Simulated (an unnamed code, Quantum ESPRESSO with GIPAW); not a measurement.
# YF3 (Waimirite-(Y)): reducing one 19F shielding tensor by hand

A GIPAW calculation (PBEsol, plane-wave PAW, Quantum ESPRESSO with GIPAW in a patched development version; no macroscopic shape term) gives this shielding tensor, in ppm and Cartesian axes, for one F site of YF3 (Waimirite-(Y)) (atom 13; bound to Y3; site symmetry m):

```
    202.24        0.00      -61.88
      0.00       85.52        0.00
    -51.33        0.00      206.90
```

The cell is the Pnma form of a database entry, atoms relaxed, static and at 0 K.

Reference lines, from the same functional and files: 19F: δ = (96.6 − σ) / 1.227, zero at CFCl3, fitted to 12 measured values, from BaF2, BaLiF3, CdF2, InF3, K3YF6, KF, LiF, MgF2 and NaF and others, with a scatter of 6.8 ppm r.m.s. (this compound left out) (CaF2, LaF3 and ScF3 fall off this line, as semilocal functionals put their cations' empty d or f shells too low, and are left out), on σ without the shape term. Kinds of site that fitted badly were split off after the misses were seen, so the scatter is that of the points kept.

**Task.** Find the isotropic shielding, the principal values, span and skew, and the reduced anisotropy and asymmetry, and turn them into shifts.

1. The isotropic value is a third of the trace: (202.24 + 85.52 + 206.90) / 3 = 164.9 ppm.

2. Line positions depend to first order on the symmetric part alone, (σ + σᵀ)/2. The antisymmetric part, at most 5.3 ppm here, drops out. Less the isotropic value, the symmetric part is

```
     37.35        0.00      -56.60
      0.00      -79.37        0.00
    -56.60        0.00       42.01
```

3. For this traceless matrix D, let p = tr(D²)/6 = 2645 and q = det(D)/2 = 64874. With φ = arccos(q / p^(3/2)) / 3 = 20.50°, the eigenvalues are 2√p cos(φ + 120°·m): 96.3, -17.0 and -79.4. So σ11 = 85.5, σ22 = 147.9 and σ33 = 261.2 ppm.

4. Span Ω = σ33 − σ11 = 175.7 ppm. Skew κ = 3(σ_iso − σ22)/Ω = 0.29.

5. In the Haeberlen order, zz is the value farthest from σ_iso (261.2), yy the nearest (147.9). The reduced anisotropy is σ_zz − σ_iso = 96.3 ppm and η = (σ_yy − σ_xx)/(σ_zz − σ_iso) = 0.65.

6. On the shift scale δ = (96.6 − σ) / 1.227: δ_iso = -55.7 ppm, δ11 = 9.0, δ22 = -41.9, δ33 = -134.2 ppm. From the shielding alone, a static powder pattern of a rigid site has its edges at δ11 and δ33 and its peak at δ22; dipolar couplings among these abundant spins would blur it. The line's scatter, 6.8 ppm, is the least error to expect on δ_iso. The slope was fitted to isotropic values, so its use on principal values is an assumption.

Measured cost of this study's runs, whether or not they are used above (PBEsol, YF3, 16 atoms, k-mesh 2×2×3, cutoff 55 Ry), all on 8 MPI ranks of Arm Neoverse V2, shared host:

| program | run | wall time |
| --- | --- | --- |
| Quantum ESPRESSO's pw.x | SCF | 18 s |
| Quantum ESPRESSO's gipaw.x | NMR shieldings | 91 s |

Each time is that of one step. Some steps read the files of earlier runs, which need not all be listed here.

[Banner, clock, file and message-heading lines were taken out of the pw.x and gipaw.x logs.]

[Logs are printed without paths, hosts, clocks, repeated set-up lines and the standing remarks that a program may print on its own settings, such as how far it seeks lower states.]

[Hosts, paths, dates, database ids (printed as entryN), source tags and the programs' standing remarks are cut or masked in the printed files.]

[This study's Quantum ESPRESSO runs used a patched development version (8.0dev).]
